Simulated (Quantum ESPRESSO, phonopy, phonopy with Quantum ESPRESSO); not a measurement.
# Grüneisen parameters and expansion of KCl (Fm-3m), part 8 of 8

Which modes of KCl drive its thermal expansion?

Experimental results on record:
- volume expansion coefficient 111.3 1e-6/K and heat capacity C_P per formula unit 51.7 J/mol/K near room temperature (given in “High-Throughput Prediction of Finite-Temperature Properties using the Quasi-Harmonic Approximation”, 2016, arXiv:1603.06924)
- volume expansion coefficient 114.9 1e-6/K near room temperature (given in “Descriptors for thermal expansion in solids”, 2017, arXiv:1701.03966)

Quantum ESPRESSO 7.5; DFT LDA, scalar-relativistic, plane waves, GBRV ultrasoft pseudopotentials.

So far. Step 24 (Lattice dynamics at this volume, V/V0 0.97): The time given is that of the 2 pw.x runs on displaced cells behind this step, not all of which are shown. Step 25 (Ground state at this cell, V/V0 1.05): The run ends at a pressure of -1.91 GPa.

### Step 26. Born charges and dielectric tensor

In a polar crystal the Born charges and ε∞ give the long-range dipole term that a finite supercell misses.

Contents of ph.in:

```
phonons
&INPUTPH
  prefix = 'x'
  outdir = './tmp'
  fildyn = 'x.dyn'
  tr2_ph = 1.0d-18
  epsil  = .true.
/
0.000000000 0.000000000 0.000000000
```

Contents of scf.in:

```
&CONTROL
  calculation = 'scf'
  prefix      = 'x'
  outdir      = './tmp'
  pseudo_dir  = './pseudo'
  tprnfor     = .true.
  tstress     = .true.
/
&SYSTEM
  ibrav       = 0
  nat         = 2
  ntyp        = 2
  ecutwfc     = 30.0
  ecutrho     = 180.0
  occupations = 'fixed'
  nbnd        = 10
/
&ELECTRONS
  conv_thr         = 1.0d-12
  mixing_beta      = 0.7
  electron_maxstep = 100
/
ATOMIC_SPECIES
 K      39.0983  K.upf
 Cl     35.4500  Cl.upf
CELL_PARAMETERS angstrom
     0.000000000    3.017419312    3.017419312
     3.017419312    0.000000000    3.017419312
     3.017419312    3.017419312    0.000000000
ATOMIC_POSITIONS crystal
 K      0.000000000   0.000000000   0.000000000
 Cl     0.500000000   0.500000000   0.500000000
K_POINTS automatic
 6 6 6 0 0 0
```

Started as:

```bash
OMP_NUM_THREADS=1 mpirun -n 8 ph.x -nk 8 -in ph.in > ph.out
```

What it wrote:

```text
[banner, memory and clock lines left out]
Program PHONON v.7.5

     ./tmp/x.save/

     IMPORTANT: XC functional enforced from input :
     Exchange-correlation= PZ
                           (   1   1   0   0   0   0   0)
     Any further DFT definition will be discarded
     Please, verify this is what you really want

     G-vector sticks info

     negative rho (up, down):  1.364E-02 0.000E+00
     Reading collected, re-writing distributed wavefunctions in ./tmp/

     Number and degeneracy of irreps per q-point
       N         xq(1)         xq(2)         xq(3)   N irreps
[...]
freq (    1) =      -0.243666 [THz] =      -8.127806 [cm-1]
     freq (    2) =      -0.243666 [THz] =      -8.127806 [cm-1]
     freq (    3) =      -0.243666 [THz] =      -8.127806 [cm-1]
     freq (    4) =       5.070152 [THz] =     169.122057 [cm-1]
     freq (    5) =       5.070152 [THz] =     169.122057 [cm-1]
     freq (    6) =       5.070152 [THz] =     169.122057 [cm-1]
 **************************************************************************

     Mode symmetry, O_h (m-3m)  point group:

     freq (   1-   3) =         -8.1  [cm-1]   --> T_1u G_15  G_4- I
     freq (   4-   6) =        169.1  [cm-1]   --> T_1u G_15  G_4- I
```

Run time: 18 s. Hardware: 8 MPI ranks of Arm Neoverse V2, shared host.

The Born charges sum to zero within 3.1e-4 e; the rest is removed before use. Acoustic frequencies in this log differ from zero by the error of the sum rule, which ph.x does not impose.

### Step 27. A displaced supercell

One atom (for the harmonic constants) or a pair of atoms (for the cubic ones) is moved by a few hundredths of an ångström; the forces on all atoms give a column of force constants. The threshold is tight because the forces are small.

System of this step: KCl. Symmetry: Imm2, No. 44, orthorhombic system. The conventional cell has a = 8.535 Å, b = 12.070 Å, c = 8.535 Å, α = 90.00°, β = 90.00°, γ = 90.00°. K has 6 Cl at 3.00 to 3.03 Å nearest. K has 6 Cl at 3.02 Å nearest. Nearest to K lie 6 Cl at 3.02 Å. Nearest to Cl lie 6 K at 3.02 Å. Farther neighbours and most contacts between anions are not listed.

Contents of disp-00001.in:

```
&CONTROL
  calculation = 'scf'
  prefix      = 'x'
  outdir      = './tmp'
  pseudo_dir  = './pseudo'
  tprnfor     = .true.
  disk_io     = 'none'
/
&SYSTEM
  ibrav       = 0
  nat         = 16
  ntyp        = 2
  ecutwfc     = 30.0
  ecutrho     = 180.0
  occupations = 'fixed'
  nbnd        = 66
/
&ELECTRONS
  conv_thr         = 1.0d-11
  mixing_beta      = 0.7
  electron_maxstep = 100
/
ATOMIC_SPECIES
 K      39.0983  K.upf
 Cl     35.4500  Cl.upf
CELL_PARAMETERS angstrom
     0.000000000    6.034838625    6.034838625
     6.034838625    0.000000000    6.034838625
     6.034838625    6.034838625    0.000000000
ATOMIC_POSITIONS crystal
 K      0.002343416   0.000000000   0.000000000
 K      0.500000000   0.000000000   0.000000000
 K      0.000000000   0.500000000   0.000000000
 K      0.500000000   0.500000000   0.000000000
 K      0.000000000   0.000000000   0.500000000
 K      0.500000000   0.000000000   0.500000000
 K      0.000000000   0.500000000   0.500000000
 K      0.500000000   0.500000000   0.500000000
 Cl     0.250000000   0.250000000   0.250000000
 Cl     0.750000000   0.250000000   0.250000000
 Cl     0.250000000   0.750000000   0.250000000
 Cl     0.750000000   0.750000000   0.250000000
 Cl     0.250000000   0.250000000   0.750000000
 Cl     0.750000000   0.250000000   0.750000000
 Cl     0.250000000   0.750000000   0.750000000
 Cl     0.750000000   0.750000000   0.750000000
K_POINTS automatic
 3 3 3 0 0 0
```

Started as:

```bash
OMP_NUM_THREADS=1 mpirun -n 4 pw.x -nk 4 -in disp-00001.in > disp-00001.out
```

What it wrote:

```text
[banner, memory and clock lines left out]
Program PWSCF v.7.5

     Message from routine setup:
     using ibrav=0 with symmetry is DISCOURAGED, use correct ibrav instead

     G-vector sticks info

     bravais-lattice index     =            0
     lattice parameter (alat)  =      16.1280  a.u.
     unit-cell volume          =    2966.3581 (a.u.)^3
     number of atoms/cell      =           16
     number of atomic types    =            2
     number of electrons       =       128.00
[...]
atom    1 type  1   force =     0.00000000   -0.00144904   -0.00144904
     atom    2 type  1   force =     0.00000000    0.00027402    0.00027402
     atom    3 type  1   force =     0.00019321   -0.00002626    0.00008065
[...]
atom   15 type  2   force =     0.00000263    0.00003202    0.00003202
     atom   16 type  2   force =     0.00000057   -0.00002077   -0.00002077

     Total force =     0.002359     Total SCF correction =     0.000000
     Message from routine punch:
     Nothing written, as per user request (disk_io='none')
[key lines of the parts left out:]
!    total energy              =    -724.18781327 Ry
convergence has been achieved in  19 iterations
```

Wall time 79 s (4 MPI ranks); 5.3 min of CPU time.

### Step 28. Phonons, V/V0 1.05

This step: DFT LDA, scalar-relativistic, plane waves, GBRV ultrasoft pseudopotentials (phonopy with Quantum ESPRESSO 4.10.0 / 7.5).

Elapsed: 87 s, on 8 threads.

Phonopy, LO-TO term from ph.x's tensors. The phonon branches at the labelled points (cm⁻¹):

```csv
point,branch 1,branch 2,branch 3,branch 4,branch 5,branch 6
Γ,0,0,0,169,169,228
halfway,45,45,130,173,173,178
X,55,55,103,174,174,180
halfway,62,72,101,171,173,180
U,80,93,105,162,169,180
jump to K,80,93,105,162,169,180
halfway,54,98,115,142,175,196
Γ,0,0,0,169,169,228
halfway,72,72,93,158,158,212
L,121,121,131,131,163,171
halfway,98,98,139,140,168,172
W,83,83,132,135,179,179
halfway,64,87,98,164,176,180
X,55,55,103,174,174,180
```

The phonon branches as a text plot (rows in cm⁻¹):

```
    223 |**                        *********
    213 |  **                    **         *
    204 |                                    **
    194 |    *                  *              *
    185 |                                       *
    175 |  **************************            ****************
    166 |**       *     ****       *********     ******      **
    156 |       **          **   **         ***
    147 |       **         ***  *              **          **
    138 |                   ****               ** *********
    128 |     **  *        *  **                 *       **
    119 |                     ***            **  ***       *
    109 |          **     * **                  *   **      *
    100 |    *       ***** *    *              *      *      ****
     90 |                 *      **         ***        **  ***
     81 |               * **     **                      ***
     71 |  **          * *  **             **               * *
     62 |             ***     **   **                        ****
     52 |       *******         *  **    ***                    *
     43 |     **                 **
     33 | *  *                     ***   **
     24 |  **                        *  *
     14 | *                          *  *
      5 |*                            **
         Γ           X  U|K            Γ         L        W     X
```

No mode is imaginary beyond numerical noise along the path. The highest zone-centre mode (no LO–TO term) moved by -9.9 % for a volume change of +5.0 %.

The time given is that of the 2 pw.x runs on displaced cells behind this step, not all of which are shown.

### Step 29. Mode Grüneisen parameters

This step: DFT LDA, scalar-relativistic, plane waves, GBRV ultrasoft pseudopotentials (phonopy 4.10.0).

This step gave:

| Property | Result |
| --- | --- |
| share of modes with a negative Grüneisen parameter | 0.139 |

Mean Grüneisen, by row:

```
T (K)  heat-capacity-weighted mean  root mean square
   50                        0.788             1.411
  100                        1.179             1.592
  200                        1.295             1.646
  300                        1.317             1.656
  500                        1.328             1.661
  800                        1.332             1.663
```

Mean mode Grueneisen parameter against wavenumber:

| wavenumber (cm⁻¹) | mean mode Grueneisen parameter |
| --- | --- |
| 4.0 | - |
| 12.1 | - |
| 28.1 | 0.815 |
| 36.2 | 0.168 |
| 52.3 | -0.743 |
| 60.3 | -0.328 |
| 68.3 | 0.0291 |
| 84.4 | 0.237 |
| 92.4 | 0.532 |
| 100.5 | 0.769 |
| 116.6 | 1.44 |
| 124.6 | 1.4 |
| 140.7 | 1.71 |
| 148.7 | 1.65 |
| 156.8 | 1.85 |
| 172.8 | 1.89 |
| 180.9 | 2.02 |
| 188.9 | 2.02 |
| 205.0 | 1.75 |
| 213.0 | 1.34 |
| 229.1 | 1.29 |
| 237.2 | 1.28 |

Volume series, by row:

| V/V0 | V (Å³/atom) | pressure (GPa) | E - E0 (meV/atom) | gap (eV) | zero-point energy (meV/atom) | lowest on the path (cm⁻¹) | highest at Gamma without the LO-TO term (cm⁻¹) |
| --- | --- | --- | --- | --- | --- | --- | --- |
| 0.97 | 25.38 | 0.471 | 13.49 | 5.507 | 27.77 | 0 | 199.5 |
| 0.985 | 25.77 | -0.064 | 6.549 | 5.442 | 27.1 | 0 | 193.6 |
| 1 | 26.16 | -0.551 | 0 | 5.379 | 26.46 | 0 | 187.7 |
| 1.015 | 26.56 | -1.002 | -3.795 | 5.318 | 25.84 | 0 | 182.1 |
| 1.03 | 26.95 | -1.414 | -6.498 | 5.26 | 25.22 | 0 | 176.5 |
| 1.05 | 27.47 | -1.907 | -9.14 | 5.185 | 24.43 | 0 | 169.2 |

The optical frequency at Gamma without the LO-TO term, mode 4 by V/V0:

| V/V0 | optical frequency at Gamma without the LO-TO term, mode 4 (cm⁻¹) |
| --- | --- |
| 0.9700 | 200 |
| 0.9850 | 194 |
| 1.0000 | 188 |
| 1.0150 | 182 |
| 1.0300 | 176 |
| 1.0500 | 169 |

Grüneisen at points, by row:

| point | branch | frequency (cm⁻¹) | mode Grüneisen parameter |
| --- | --- | --- | --- |
| Γ | 4 | 187.7 | 2.05 |
| Γ | 6 | 242.4 | 1.29 |
| X | 1 | 50 | -2.33 |
| X | 3 | 99.2 | -1.05 |
| X | 4 | 194.7 | 2.17 |
| X | 6 | 202.5 | 2.28 |
| U | 1 | 83.5 | 0.88 |
| U | 2 | 88.9 | -1.08 |
| U | 3 | 108.6 | 0.65 |
| U | 4 | 180.8 | 2.17 |
| U | 5 | 187.4 | 2.06 |
| U | 6 | 201.7 | 2.23 |
| K | 1 | 83.5 | 0.88 |
| K | 2 | 88.9 | -1.08 |
| K | 3 | 108.6 | 0.65 |
| K | 4 | 180.8 | 2.17 |
| K | 5 | 187.4 | 2.06 |
| K | 6 | 201.7 | 2.23 |
| L | 1 | 134.4 | 2.03 |
| L | 3 | 144.8 | 1.96 |
| L | 5 | 173.8 | 1.36 |
| L | 6 | 183 | 1.36 |
| W | 1 | 78.8 | -1.22 |
| W | 3 | 144.8 | 1.85 |
| W | 4 | 147.4 | 1.8 |
| W | 5 | 200.1 | 2.21 |

### Step 30. Quasi-harmonic fit by phonopy

Table of energy (each curve on its own zero) by volume; values in meV/atom:

| volume (Å³/atom) | static | F at 0 K | F at 300 K | F at 900 K |
| --- | --- | --- | --- | --- |
| 25.380 | 22.6 | 24.2 | 26.8 | 34.6 |
| 25.772 | 15.7 | 16.6 | 18.3 | 23.1 |
| 26.165 | 9.14 | 9.47 | 10.1 | 11.9 |
| 26.557 | 5.34 | 5.05 | 4.64 | 3.35 |
| 26.950 | 2.64 | 1.73 | 0.24 | -4.22 |
| 27.473 | 0 | -1.7 | -4.62 | -13.3 |

### Step 31. What came out

* mean mode Grüneisen parameter at 300 K: 1.32

In words: The free-energy minimum reaches the edge of the computed volumes already at low temperature, so no expansion is given. The heat-capacity-weighted Grüneisen parameter goes from 0.788 at 50 K to 1.33 at 800 K; 14 % of the modes stiffen on expansion. Weighting γ by the density of states and each mode's heat capacity at 300 K, the lowest third of the frequency range (cuts at 80 and 160 cm⁻¹) pulls the cell inward, while the rest pushes it outward. Among the labelled points γ is largest for branch 6 at X (202 cm⁻¹, 2.3) and most negative for branch 1 at X (50 cm⁻¹, -2.3). The supercell is small: only its own wavevectors are exact, and branches between them are interpolated and can be misplaced.

[Logs are printed without paths, hosts, clocks, repeated set-up lines and the standing remarks that a program may print on its own settings, such as how far it seeks lower states.]

[Hosts, paths, dates, database ids (printed as entryN), source tags and the programs' standing remarks are cut or masked in the printed files.]

[A step with changed settings may run another functional than the one named; its input shows which.]

[Pressures of single members of a volume series are the stress at the run's cutoff; with an incomplete basis they can lie off −dE/dV of the same runs, and they are not shown converged.]
